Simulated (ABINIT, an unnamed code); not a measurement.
# Quasiparticle gap of KSc2F7 (Cmmm) in ABINIT

How does a plane-wave GW calculation on KSc2F7 (Cmmm) run from the first input to the gap?

Program: ABINIT 10.8.3. Level of theory: PBEsol and many-body steps on it, plane waves. Results are calculated unless marked as measured.

This is a report of a sequence of runs, with most program output left out.

## (1) The starting structure

It takes space group Cmmm (No. 65, orthorhombic). Conventional cell: a = 6.544 Å, b = 10.590 Å, c = 4.048 Å, α = 90.00°, β = 90.00°, γ = 90.00°. Nearest to K lie 10 F at 2.82 to 3.14 Å. Nearest to Sc lie 7 F at 2.03 to 2.12 Å. F has 2 Sc at 2.03 Å and 1 K at 3.14 Å nearest. Nearest to F lie 2 Sc at 2.10 to 2.12 Å and 2 K at 2.82 Å. Nearest to F lie 2 Sc at 2.05 Å. Farther neighbours and most contacts between anions are not listed.

Structure file:

```cif
data_structure
_symmetry_space_group_name_H-M 'P 1'
_symmetry_Int_Tables_number 1
_cell_length_a 6.2243
_cell_length_b 6.2243
_cell_length_c 4.0483
_cell_angle_alpha 90.000
_cell_angle_beta 90.000
_cell_angle_gamma 116.570
_cell_volume 140.27
loop_
_atom_site_label
_atom_site_type_symbol
_atom_site_fract_x
_atom_site_fract_y
_atom_site_fract_z
_atom_site_occupancy
K1 K 0.00000 0.00000 0.00000 1
Sc2 Sc 0.30658 0.69342 0.50000 1
Sc3 Sc 0.69342 0.30658 0.50000 1
F4 F 0.29680 0.70320 0.00000 1
F5 F 0.70320 0.29680 0.00000 1
F6 F 0.33323 0.04528 0.50000 1
F7 F 0.66677 0.95472 0.50000 1
F8 F 0.04528 0.33323 0.50000 1
F9 F 0.95472 0.66677 0.50000 1
F10 F 0.50000 0.50000 0.50000 1
```

The cell and positions are those that the Materials Project relaxed with its own functionals (PBE, PBE+U or r2SCAN), kept fixed.

## (2) Ground state

This step: ABINIT 10.8.3; DFT, PBEsol, plane waves, norm-conserving pseudopotentials.

The ground-state density comes first.

run.abi reads:

```
acell 3*1.0 Angstrom
rprim 
  3.272067975100 -5.294810533200 0.000000000000
  3.272067975100 5.294810533200 0.000000000000
  0.000000000000 0.000000000000 4.048344840000
ntypat 3
znucl 19 21 9
natom 10
typat 1 2 2 3 3 3 3 3 3 3
xred 
  0.000000000000 0.000000000000 0.000000000000
  0.306578570000 0.693421430000 0.500000000000
  0.693421430000 0.306578570000 0.500000000000
  0.296803150000 0.703196850000 0.000000000000
  0.703196850000 0.296803150000 0.000000000000
  0.333230630000 0.045284620000 0.500000000000
  0.666769370000 0.954715380000 0.500000000000
  0.045284620000 0.333230630000 0.500000000000
  0.954715380000 0.666769370000 0.500000000000
  0.500000000000 0.500000000000 0.500000000000
pp_dirpath "pseudos"
pseudos "K.upf, Sc.upf, F.upf"
ecut 36
ngkpt 4 4 4
nshiftk 1
shiftk 0 0 0
kptopt 1
chksymbreak 0
nband 49
occopt 1
tolvrs 1e-08
nstep 60
prtwf 0
optforces 0
optstress 0
indata_prefix "in"
outdata_prefix "out"
tmpdata_prefix "tmp"
```

On the command line:

```
OMP_NUM_THREADS=1 mpirun -n 4 abinit run.abi > log
```

Elapsed: 3 min, on 4 MPI ranks of Arm Neoverse V1, shared host; peak memory 0.56 GiB; 12 min of CPU time.

Numbers from this step:

```yaml
total_energy: -8145.7777 eV
gap: 5.867 eV
k_of_the_valence_top: 0, 0, 0
k_of_the_conduction_bottom: 0.5, 0.5, 0
least_direct_gap: 5.892 eV
```

The gap is indirect, with the least direct gap 0.03 eV higher.

## (3) Empty states on the mesh, 2×2×4 mesh, 392 bands

The sums over transitions need many empty states on a uniform mesh; this step solves for them.

Edit run.abi of step 2 so:

```diff
@@ -23,3 +23,3 @@
 ecut 36
-ngkpt 4 4 4
+ngkpt 2 2 4
 nshiftk 1
@@ -28,9 +28,10 @@
 chksymbreak 0
-nband 49
-occopt 1
-tolvrs 1e-08
+iscf -2
+irdden 1
+istwfk *1
+nband 392
+nbdbuf 34
+tolwfr 1e-09
 nstep 60
-prtwf 0
-optforces 0
-optstress 0
+prtvol 0
 indata_prefix "in"
```

Elapsed: 14 min, on 4 MPI ranks; peak memory 0.95 GiB.

This step gave:

| Item | Value |
| --- | --- |
| gap | 5.867 eV |
| k of the valence top | 0, 0, 0 |
| k of the conduction bottom | 0.5, 0.5, 0 |
| least direct gap | 5.892 eV |
| k points computed | 9 |
| lowest point of the top converged band, above the valence top | 95.3966 eV |

On this mesh the gap is 5.867 eV.

## (4) Screening, 2×2×4 mesh, 358 bands, screening to 217.7 eV

The RPA dielectric matrix is built and inverted for each q.

This step: RPA screening on PBEsol, plane waves, norm-conserving pseudopotentials.

Edit run.abi of step 3 so:

```diff
@@ -28,10 +28,11 @@
 chksymbreak 0
-iscf -2
-irdden 1
 istwfk *1
-nband 392
-nbdbuf 34
-tolwfr 1e-09
-nstep 60
-prtvol 0
+occopt 1
+irdwfk 1
+optdriver 3
+nband 358
+ecuteps 8
+inclvkb 2
+awtr 1
+symchi 1
 indata_prefix "in"
```

The job ended after 22 min (4 MPI ranks; peak memory 5.7 GiB; 90 min of CPU time).

This step gave:

```yaml
eps_infinity_with_local_fields_on_this_mesh_along_the_program_s_q_direction: 2.319
the_same_without_local_fields: 2.507
plasma_frequency: 28.04 eV
plane_waves_in_the_screening_matrix: 1031
```

Local fields lower ε∞ by 8 %. On a Γ-centred mesh this coarse the value itself is usually too large, while a short band sum pulls it down.

## (5) Self-energy, 2×2×4 mesh, 358 bands, screening to 217.7 eV

The self-energy is evaluated for the states that the input lists, and the levels follow from it, in one-shot runs by the linearised quasiparticle equation.

This step: G0W0 on PBEsol, plane waves, norm-conserving pseudopotentials.

Edit run.abi of step 4 so:

```diff
@@ -31,8 +31,17 @@
 irdwfk 1
-optdriver 3
+optdriver 4
 nband 358
+gwcalctyp 0
+ecutsigx 36
+symsigma 1
+nkptgw 2
+kptgw 
+  0.0000000000 0.0000000000 0.0000000000
+  0.5000000000 0.5000000000 0.0000000000
+bdgw 
+  39 42
+  39 42
 ecuteps 8
-inclvkb 2
-awtr 1
-symchi 1
+irdscr 1
+ppmodel 1
 indata_prefix "in"
```

Wall time 5.4 min (4 MPI ranks); peak memory 6.5 GiB; 21 min of CPU time.

Numbers from this step:

* G0W0 gap on the points computed: 10.49 eV
* starting gap on the mesh: 5.867 eV
* k of the valence top: 0, 0, 0
* k of the conduction bottom: 0.5, 0.5, 0
* Z at the valence top: 0.802
* Z at the conduction bottom: 0.835
* least direct G0W0 gap on the computed points: 10.55 eV

The gap on the mesh goes from 5.87 eV to 10.49 eV, a correction of +4.62 eV.

Limits: finite bands, cutoff and mesh; coarse k mesh. v1 is the top filled band, c1 the lowest empty one. The levels before and after the correction (eV, zero at the valence-band top of each column):

|  | conduction bottom | valence top |
| --- | --- | --- |
| Kohn-Sham | 5.87 | 0.00 |
| G0W0 | 10.49 | 0.00 |

```
                    level  energy (eV)
Kohn-Sham            Γ v2       -0.090
Kohn-Sham            Γ v1        0.000
Kohn-Sham            Γ c1        6.111
Kohn-Sham            Γ c2        6.234
Kohn-Sham  (0.5 0.5 0) v2       -0.047
Kohn-Sham  (0.5 0.5 0) v1       -0.026
Kohn-Sham  (0.5 0.5 0) c1        5.867
Kohn-Sham  (0.5 0.5 0) c2        6.129
     G0W0            Γ v2       -0.149
     G0W0            Γ v1        0.000
     G0W0            Γ c1       10.830
     G0W0            Γ c2       10.938
     G0W0  (0.5 0.5 0) v2       -0.081
     G0W0  (0.5 0.5 0) v1       -0.062
     G0W0  (0.5 0.5 0) c1       10.491
     G0W0  (0.5 0.5 0) c2       10.858
```

## (6) Where the time went

Times are wall times on 4 MPI ranks of Arm Neoverse V1, shared host. The host was busy with other work, so they are no guide to cost.

| step | time | share | memory (GiB) |
| --- | --- | --- | --- |
| ground state | 3 min | 7 % | 0.56 |
| empty states on the mesh | 14 min | 31 % | 0.95 |
| screening | 22 min | 50 % | 5.7 |
| self-energy | 5.4 min | 12 % | 6.5 |

## (7) Summary of results

- PBEsol gap: 5.87 eV, indirect (only 26 meV under the direct gap)
- G0W0 gap on the mesh: 10.49 eV
- GW settings: 2×2×4 mesh, 358 bands, screening to 217.7 eV, Godby-Needs plasmon pole
- known limits: not at the basis limit; coarse k mesh

G0W0 moves the gap on the mesh from 5.87 eV to 10.49 eV (+4.62 eV), with Z of 0.80 and 0.83 at the edges. Local fields lower the RPA ε∞ on this mesh from 2.51 to 2.32; a Γ-centred mesh this coarse tends to raise both, most where the direct gap is narrow, while a short band sum lowers them. Only 2 of the mesh's irreducible points were corrected, so a valley elsewhere could overtake. The dearest step here is «screening». Bands and cutoff are finite, so the gap is not at the basis limit. The miss can reach some tenths of an eV and take either sign; the mesh is an error of its own. In the G0W0 run levels were corrected at 2 k points alone, so a gap called «on the mesh» is the least over those, and an edge elsewhere would be missed. The 2×2×4 mesh is coarse for this cell, which bears on the long-range parts of exchange and screening.

[Paths, hosts, dates, memory and timing lines, banners, echoed tables and standing remarks are left out of the program output.]

[Logs are printed without paths, hosts, clocks, repeated set-up lines and the standing remarks that a program may print on its own settings, such as how far it seeks lower states.]

[Runs of the session that timed out or met a known fault of the program may be left out.]

[Hosts, paths, dates, database ids (printed as entryN), source tags and the programs' standing remarks are cut or masked in the printed files.]

[G0W0 gaps are taken among the corrected bands and points alone; a level outside them can change the order at an edge.]

[Where the unnamed code stands beside ABINIT at settings called matched, ABINIT's density can come from a denser mesh and the files from another edition; pairs whose starting gaps differed by over 0.03 eV were left out, so agreement reads better than it is.]
